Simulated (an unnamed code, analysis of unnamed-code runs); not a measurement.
# SrAl2S4 (Cccm): V_S (site 2), q = +1, part 2 of 2

How does the lattice of SrAl2S4 (Cccm) respond to V_S (site 2) at charge +1, and which states lie at the filling edge? The model is a cell of 84 host atoms with 1 S taken out.

unnamed code; plane-wave PAW DFT, PBEsol; relaxation and single points of a defect supercell at fixed charge in a uniform background.

So far: Starting point; Relaxing the atoms, PBEsol.

**3. Single point**

Level of this step: plane-wave PAW DFT, PBEsol; single point of a charged defect supercell on the structure relaxed with PBEsol (unnamed code).

This run also reports how far each state near the gap is spread, and the spin density at the nuclei.

qp1_M1.point/input.yaml reads:

```yaml
crystal:
  checkpoint: "../qp1_M1.relax_smeared.run"
  host: checkpoint
total_charge: 1
basis:
  ecutwfc: 420
  xc_grid: 2
hamiltonian:
  xc: pbesol
kpoints:
  mp_grid: { grid: [1, 1, 1] }
magnetization:
  spin_polarized: true
  initial_magnetization: 1
  spin_locking: { lock_magnetization: hard }
scf:
  occupations: { method: fermi_dirac, width: 0.01 }
  max_iter: 60
output:
  forces: true
  eigenvalues: true
  charged_corrections:
    epsilon: [5.15, 4.65, 4.64]
    static_epsilon: [9.32, 8.46, 7.92]
    defect_position: [0.5, 0.25, 0.834862]
  eigenstates: { localisation: true }
  populations: true
  efg: {}
  band_densities: [{ bands: [v1, v1] }, { bands: [c1, c1] }]
  write_density: true
  write_potential: true
  volumetric_format: npy
  elf: true
checkpoint:
  read: "../qp1_M1.relax_smeared.run"
  write: "../qp1_M1.point.run"
  compress: false
  write_wavefunctions: false
  write_every: 100000
```

On the command line:

```console
$ dft run input.yaml --threads 4 --pin off --max-ram 7536MiB --backend cpu --events-out ev --progress --plain --runs-dir out
```

Numbers of over 12 decimals in the logs are rounded to 6 here.

Log:

```text
[...]
crystal.checkpoint: the structure is that of <dir>, a `relax` run, at its step 6: its result, under pbesol at a charge of 1 e; 83 atoms read, 0 with a starting moment; crystal.structure_sha256 for this input is
Sr: output.efg is read without spin–orbit coupling, which moves field gradients at and beside such atoms by some per cent and up to a factor of two; PAW files take it under magnetization.noncollinear and magnetization.spin_orbit
[...]
Crystal: 83 atoms, lattice volume = 1916.569 Å³
Basis set: ecut = 420 eV, 37457 PW (Γ), exchange–correlation on 216×160×144 points (8 copies of the dense FFT grid, shifted against one another)
Bands: 320, of which v1, the nominal top of the filled ones, is band 237 counted from 1 (236 counted from 0)
Symmetry: 1 space group operations
[...]
k-points: 1
[...]
Stability of the state it starts from, as read at its close in the collinear treatment: not read negative (Ritz values of 1 − χ₀K, real part plus size of imaginary part, from 1.1 to 1.4, by its mixing steps under no symmetry); [...]
Starting moments: Σ|m| = 1 μB on 83 of 83 sites; this step starts from the density that it was given
[...]
SCF iter   1: F=—  HF=-96210.810899 eV  |F-HF|=—  |Δ(HF+E_count)|=         —  Δρ=3.02e-7 (↑3.02e-7 ↓2.90e-7)  dr2=1.39e-8  dr2_m=8.00e-11  M=1.000 μB ∫|m|=1.047 μB  β_m=0.30  ethr=9.18e-12  ⟨swp⟩=5.0  Hψ=1551  notcnv=0
[...]
SCF iter   2: F=-96210.810899 eV  HF=-96210.810899 eV  |F-HF|=4.15e-9  |Δ(HF+E_count)|=   1.69e-9  Δρ=2.10e-7 (↑2.10e-7 ↓2.03e-7)  dr2=5.72e-9  dr2_m=5.04e-11  M=1.000 μB ∫|m|=1.047 μB  ethr=2.93e-12  ⟨swp⟩=7.0  Hψ=3010  notcnv=0
SCF 1 converged in 2 iterations: F = -96210.810899 eV  dr2 = 5.72e-9
[...]
SCF converged after 2 iterations
[...]
Magnetization: 1.0000 μB (237.0000 up, 236.0000 down)
Absolute magnetization: 1.0497 μB (∫|ρ↑−ρ↓|, with the PAW one-centre terms)
[...]
Per-site moments (μB) at R_I (Å): [(0.000753968, 1.263426), (3.3898339902165414e-5, 1.264446), (0.000660909, 1.244749), [... 80 left out ...]
Free energy (F): -96210.810899 eV
[...]
Internal energy: -96210.810899 eV  (E = F + TS)
E sigma→0 (E₀):  -96210.810899 eV
Fermi energy:    5.536622 (↑ 6.302875, ↓ 5.177185) eV
[...]
--- Forces (eV/Å), atoms counted from 1 ---
  atom   1  Sr     0.00000998    -0.00123985    -0.00166536
  atom   2  Sr     0.00207030    -0.00016075     0.00158637
  [... 6 atoms left out ...]
  atom   9  Sr     0.00014044     0.00246080    -0.00297700
  atom  10  Sr    -0.00054323    -0.00141916    -0.00307806
  [... 4 atoms left out ...]
  atom  15  Al     0.00102523     0.00265146    -0.00230978
  [... 5 atoms left out ...]
  atom  21  Al    -0.00130892    -0.00185391    -0.00208846
  [... 5 atoms left out ...]
  atom  27  Al    -0.00168551     0.00126073    -0.00115479
  [... 12 atoms left out ...]
  atom  40  S     -0.00168006    -0.00237552     0.00089354
  [... 5 atoms left out ...]
  atom  46  S      0.00145347     0.00187223     0.00085677
  [... 22 atoms left out ...]
  atom  69  S     -0.00087585     0.00037886     0.00190092
  [... 5 atoms left out ...]
  atom  75  S      0.00094055     0.00122260    -0.00054024
  [... 1 atom left out ...]
  atom  77  S     -0.00096111    -0.00055801    -0.00073412
  [... 6 atoms left out ...]
  max |Σ_I F_I| component: 1.84e-5 eV/Å
--- PAW observables at the nuclei: V_zz in 10²¹ V/m², potentials from the cell's mean, atoms counted from 1 ---
  [... 16 lines on atoms farther from the defect left out ...]
  atom   9  Sr V_zz =    +5.007526   η = 0.6835   by run symmetry: allowed
            electrostatic potential = -5505.934084 V   contact ρ = 400380.590357 e/Å³   contact ρ_s (e/Å³): all electrons +0.053765, valence +0.053681
  atom  10  Sr V_zz =    +5.011354   η = 0.6829   by run symmetry: allowed
[...]
atom  15  Al V_zz =    +3.851830   η = 0.4833   by run symmetry: allowed
[...]
atom  21  Al V_zz =    +3.847977   η = 0.4824   by run symmetry: allowed
[...]
atom  27  Al V_zz =    -1.154549   η = 0.6018   by run symmetry: allowed
[...]
atom  40  S  V_zz =    -5.730837   η = 0.8920   by run symmetry: allowed
[...]
atom  46  S  V_zz =    -5.729989   η = 0.8926   by run symmetry: allowed
[...]
atom  69  S  V_zz =    -7.229815   η = 0.3838   by run symmetry: allowed
[...]
atom  75  S  V_zz =    -5.153624   η = 0.6802   by run symmetry: allowed
[...]
atom  77  S  V_zz =    -5.154229   η = 0.6803   by run symmetry: allowed
[...]
F Makov-Payne    = n/a  (the rows are of the electrons' constant alone; dft place-levels tells what screens the charge)
[...]
--- Band table (eV) ---
[...]
--- Löwdin populations: 83 sites ---
  site symbol       q [e]    m [muB]
     0     Sr      8.3111     0.0020
     1     Sr      8.3108     0.0001
  [... 6 atoms left out ...]
     8     Sr      8.3096     0.0083
     9     Sr      8.3096     0.0083
  [... 4 atoms left out ...]
    14     Al      2.5553     0.3160
  [... 5 atoms left out ...]
    20     Al      2.5555     0.3164
  [... 5 atoms left out ...]
    26     Al      2.4474     0.0034
  [... 12 atoms left out ...]
    39      S      6.5376     0.0285
  [... 5 atoms left out ...]
    45      S      6.5375     0.0285
  [... 22 atoms left out ...]
    68      S      6.4880     0.1451
  [... 5 atoms left out ...]
    74      S      6.5806     0.0017
  [... 1 atom left out ...]
    76      S      6.5806     0.0017
  [... 6 atoms left out ...]
  spilling = 0.012341 (of n_electrons = 473.000000)
--- Band densities, each state counted as filled ---
  window                                       electrons  max residual (eV)  cut levels
  bands: [v1, v1]                    1.000000 + 1.000000             2.1e-5           0
  bands: [c1, c1]                    1.000000 + 1.000000             1.4e-5           0
```

Wall time 18 s (4 threads of Intel Xeon 6975P-C (Granite Rapids), shared host); peak memory 3.3 GiB; 67 s of CPU time.

States next to the filling edge at the first k-point, on the run's own zero (eigenstates.tsv). The participation number counts the atoms that a state is spread over, of 83; bands count from 0.

```csv
spin,band,energy (eV),occupation,participation,largest share on,share
down,230,4.125,1.00,27.6,S56,0.06
down,231,4.224,1.00,41.8,S74,0.05
down,232,4.264,1.00,17.9,S74,0.10
down,233,4.276,1.00,23.9,S38,0.08
down,234,4.320,1.00,25.5,S61,0.07
down,235,4.358,1.00,27.8,S56,0.05
down,236,5.996,0.00,6.4,Al15,0.26
down,237,8.008,0.00,8.6,Al15,0.22
down,238,8.191,0.00,59.3,Sr10,0.04
down,239,8.302,0.00,77.1,Al15,0.02
down,240,8.336,0.00,60.0,Sr10,0.04
up,231,4.222,1.00,41.4,S74,0.05
up,232,4.261,1.00,17.6,S74,0.10
up,233,4.272,1.00,23.7,S38,0.08
up,234,4.319,1.00,25.2,S61,0.07
up,235,4.357,1.00,27.7,S56,0.05
up,236,5.077,1.00,6.6,Al21,0.25
up,237,7.529,0.00,6.6,Al15,0.26
up,238,8.185,0.00,59.3,Sr10,0.04
up,239,8.276,0.00,73.1,Al15,0.02
up,240,8.298,0.00,35.0,Sr10,0.07
up,241,8.369,0.00,48.9,Al15,0.06
```

Under PBEsol at the zone centre alone, the highest filled state is spin up, spread over 7 of 83 atoms, and the lowest empty one, 0.92 eV above it, is spin down, spread over 6 of 83 atoms.

Valence electrons by atom (Löwdin), nearest atoms first, with the excess over far atoms of the same element, which can also hold differences between inequivalent host sites (the log counts sites from 0):

```csv
atom,distance from the centre (Å),electrons,excess
Al15,2.38,2.555,0.111
Al21,2.38,2.556,0.111
Sr10,3.24,8.310,-0.001
Sr9,3.25,8.310,-0.001
S75,3.40,6.581,0.013
S77,3.41,6.581,0.013
S69,3.55,6.488,-0.080
S40,3.68,6.538,-0.030
```

The largest moments in the atoms' spheres: S69 0.09, Al21 0.05, Al15 0.05, S46 0.02, S40 0.02, S41 0.01 μB.

Contact couplings A = (2/3) μ0 ge μB gN μN ρs / (2S h), for each element's most abundant magnetic isotope:

```csv
atom,isotope,distance from the centre (Å),contact spin density (e/Å³),A (MHz)
Al21,27Al,2.38,0.987,170.5
Al15,27Al,2.38,0.985,170.2
S69,33S,3.55,0.231,11.7
Al30,27Al,5.62,0.0504,8.7
Al32,27Al,5.62,0.0503,8.7
Al33,27Al,3.78,0.0335,5.8
Al27,27Al,3.78,0.0335,5.8
S39,33S,3.84,0.0879,4.5
S45,33S,3.83,0.0876,4.5
S46,33S,3.69,0.0830,4.2
```

Spin density in the bc plane at fractional x = 0.500, through the centre, with atoms of Sr and S within 0.45 Å of it.

Ten even steps from '0' (-0.001 e/Å³) to '9' (0.077 e/Å³), each cell a mean:
```
0000135899742000000000000000000000
0000136899742100000000000000000000
0000124666532100000000000000000000
0000112333321000000000000000000000
0000011111111000000000000000000000
0000000000000000000000000000000000
0000000000000000000000000000000000
0000000000000000000000000000000000
0000000000000000000000000000000000
0000000000000000000000000000000000
0000000000000000000000000000000000
0000000000000000000000000000000000
0000000000000000000000000000000000
0000000000000000000000000000000000
0000000000000000000000000000000000
0000000000000000000000000000000000
0000001222100000000000000000000000
0000001476310000000000000000000000
0000001486200000000000000000000000
0000000000000000000000000000000000
0000001576310000000000000000000000
0000000243100000000000000000000000
0000000000000000000000000000000000
0000012343310000000000000000000000
```
Columns run along b (11.9 Å), rows up along c (10.4 Å). Atoms in or near the plane, at fractional coordinates: Sr at (0.00, 0.25), Sr at (0.50, 0.25), Sr at (0.99, 0.75), Sr at (0.51, 0.75), S at (0.25, 0.18), S at (0.75, 0.16), S at (0.75, 0.83).

ELF in the bc plane at fractional x = 0.500, through the centre, with atoms of Sr and S within 0.45 Å of it. It is the smooth field of the valence electrons, not physical close to the nuclei.

Values, 13 rows by 16 columns, each cell a mean:
```
0.09 0.08 0.31 0.80 0.85 0.45 0.09 0.09 0.09 0.06 0.24 0.53 0.55 0.33 0.07 0.08
0.16 0.05 0.31 0.85 0.90 0.48 0.06 0.12 0.19 0.08 0.58 0.66 0.56 0.71 0.13 0.16
0.76 0.35 0.07 0.34 0.39 0.12 0.19 0.76 0.72 0.47 0.56 0.75 0.64 0.73 0.33 0.74
0.67 0.42 0.03 0.03 0.03 0.03 0.24 0.77 0.52 0.59 0.20 0.63 0.67 0.31 0.40 0.63
0.40 0.23 0.34 0.14 0.10 0.31 0.26 0.32 0.46 0.23 0.21 0.09 0.08 0.19 0.21 0.42
0.22 0.73 0.78 0.43 0.31 0.73 0.78 0.36 0.20 0.70 0.76 0.39 0.29 0.71 0.75 0.32
0.30 0.80 0.84 0.53 0.41 0.82 0.83 0.46 0.30 0.79 0.84 0.53 0.40 0.82 0.82 0.46
0.15 0.58 0.65 0.30 0.22 0.59 0.64 0.24 0.16 0.61 0.69 0.33 0.23 0.63 0.68 0.26
0.61 0.20 0.11 0.16 0.18 0.12 0.13 0.53 0.62 0.24 0.12 0.11 0.12 0.12 0.17 0.56
0.55 0.48 0.37 0.81 0.83 0.54 0.29 0.71 0.49 0.56 0.30 0.77 0.80 0.45 0.37 0.64
0.72 0.26 0.65 0.62 0.44 0.79 0.21 0.66 0.73 0.31 0.63 0.66 0.51 0.78 0.23 0.69
0.08 0.06 0.47 0.71 0.68 0.59 0.11 0.07 0.08 0.06 0.54 0.71 0.66 0.66 0.12 0.07
0.10 0.07 0.19 0.52 0.56 0.27 0.07 0.09 0.09 0.06 0.18 0.41 0.44 0.25 0.07 0.09
```
Columns run along b (11.9 Å), rows up along c (10.4 Å). Atoms in or near the plane, at fractional coordinates: Sr at (0.00, 0.25), Sr at (0.50, 0.25), Sr at (0.99, 0.75), Sr at (0.51, 0.75), S at (0.25, 0.18), S at (0.75, 0.16), S at (0.75, 0.83).

Electrostatic potential energy in the bc plane at fractional x = 0.500, through the centre, with atoms of Sr and S within 0.45 Å of it. With pseudopotentials it is smooth inside the atoms' cores, unlike the true potential.

Ten even steps from '0' (-83 eV) to '9' (9 eV), each cell a mean:
```
9999999999999999999999999999999999
9999999999999999999999999889999999
9999999999999999999999986567999999
8899999999999999888999975656899988
2689999999999987423789985556999852
0279999999999985000389998778998610
0279999999999985000489999999999720
4789999999999998645799999999999864
8999999999999999888999999999999998
9999999999999999999999999999999999
9998889999998899999998999999988999
9997789999987789999987899999877899
9998789999988889999987899999877899
9999999999999999999999999999999999
9999999999999999999999999999999999
7899999999999998878899999999999987
1479999999999986213789999999999852
0168999888999983000589999999999720
0279998655799985001689987668999730
5789997565689998656899975656899876
9999998655799999989999985556999999
9999999878899999999999997678999999
9999999999999999999999999999999999
9999999999999999999999999999999999
```
Columns run along b (11.9 Å; values clipped at the 3rd and 97th percentile), rows up along c (10.4 Å). Atoms in or near the plane, at fractional coordinates: Sr at (0.00, 0.25), Sr at (0.50, 0.25), Sr at (0.99, 0.75), Sr at (0.51, 0.75), S at (0.25, 0.18), S at (0.75, 0.16), S at (0.75, 0.83).

From the caveats of place-levels on the PBEsol run of this state at the zone centre alone, each cut to its opening words:

- charge +1 (1 μB): its only k-point is the zone centre, where a defect's energies can be off by tenths of an eV or more

**4. Summary of results**

| Item | Value |
| --- | --- |
| charge | +1 |
| total moment | 1.00 μB, locked in the input |
| energy gained in the first finished relaxation of this state as set up | 2.53 eV, from the randomly displaced start |
| largest displacement from the ideal sites | 0.15 Å |
| atoms nearest to the centre | Al 2.38, Al 2.38, Sr 3.24, Sr 3.25, S 3.40, S 3.41 Å |
| correction by place-levels, image charge and alignment (PBEsol) | 0.07 eV |
| highest filled state at the first k-point | spin up, spread over 7 of 83 atoms |
| lowest empty state at the first k-point | 0.92 eV above it, spin down, spread over 6 of 83 atoms |
| largest contact hyperfine coupling | 171 MHz (27Al, Al21) |

**Reading.** At charge +1 the cell relaxes by 2.53 eV from its start (a figure that depends in part on that start) in its first finished relaxation; after the last one (PBEsol) atoms stand up to 0.15 Å from the ideal sites; at the first k-point the highest filled state is spread over 7 of 83 atoms and the lowest empty one lies 0.92 eV above it. place-levels (PBEsol) holds charge +1 at 1 μB, and puts (+1/0) at 0.99 eV above the valence top, with a gap of 3.80 eV. The energy fell by 2.531 eV from the randomly displaced start; against the sites as typed, Al15 ends farthest off, by 0.15 Å, once the mean shift is taken out. Against a neutral run at the same places, place-levels reads the difference in charge as narrow (0.97 Å where it is widest against the cell, wide from 2.03 Å); the carrier so read can be that of either run. Keep in mind: sampling at the zone centre alone can move energies of charged and open-shell states by tenths of an eV or more in cells of this size; PBEsol makes the gap too small and tends to spread out bound carriers.

[Logs are printed without paths, hosts, clocks, repeated set-up lines and the standing remarks that a program may print on its own settings, such as how far it seeks lower states.]

[Hosts, paths, dates, database ids (printed as entryN), source tags and the programs' standing remarks are cut or masked in the printed files.]

[A defect's name tells the site on which it was built; relaxed atoms can leave that site.]

[For some hosts the program warned that the k-mesh of the response run may be too coarse for force constants and the static dielectric constant; such warnings are not shown here.]
